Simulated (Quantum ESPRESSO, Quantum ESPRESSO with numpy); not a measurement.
Entries from a set of simulations; values are calculated unless marked as measured.

```json
{"subject": "Band extrema and thermoelectric coefficients of CsH", "lattice_ang": [[3.63, 0.0, 0.0], [0.0, 3.63, 0.0], [0.0, 0.0, 3.63]], "atoms": [["Cs", 0.0, 0.0, 0.0], ["H", 0.5, 0.5, 0.5]], "method": "DFT LDA, scalar-relativistic, plane waves, GBRV ultrasoft pseudopotentials", "program": "Quantum ESPRESSO 7.5 and Quantum ESPRESSO with numpy post-processing", "settings_of_one_run": "cutoff 40 Ry, 6×6×6 k-mesh, fixed occupations, SCF threshold 1.00e-11 Ry", "cost": "6 runs, 65 s in all on 4 MPI ranks of Arm Neoverse V1, shared host (the runs of this entry)", "notes": "Semilocal functionals usually give gaps that are too small, and light masses that are too light along with them. Spin–orbit coupling is left out, which can shift and split bands of the heavier elements.", "results": {"gap": "2.426 eV, indirect", "valence_band_maximum": "X", "conduction_band_minimum": "R", "hole_masses_m": "0.358, 0.78, 0.78", "hole_valleys": "3", "seebeck_coefficient_at_300_k_n_type_1e19_cm_minus3_x_y_z": "-320, -320, -320 µV/K", "seebeck_coefficient_at_300_k_p_type_1e19_cm_minus3_x_y_z": "341, 341, 341 µV/K"}}
```

[Launcher and loader lines and one remark on files are left out of these logs.]

[Logs are printed without paths, hosts, clocks, repeated set-up lines and the standing remarks that a program may print on its own settings, such as how far it seeks lower states.]

[Hosts, paths, dates, database ids (printed as entryN), source tags and the programs' standing remarks are cut or masked in the printed files.]
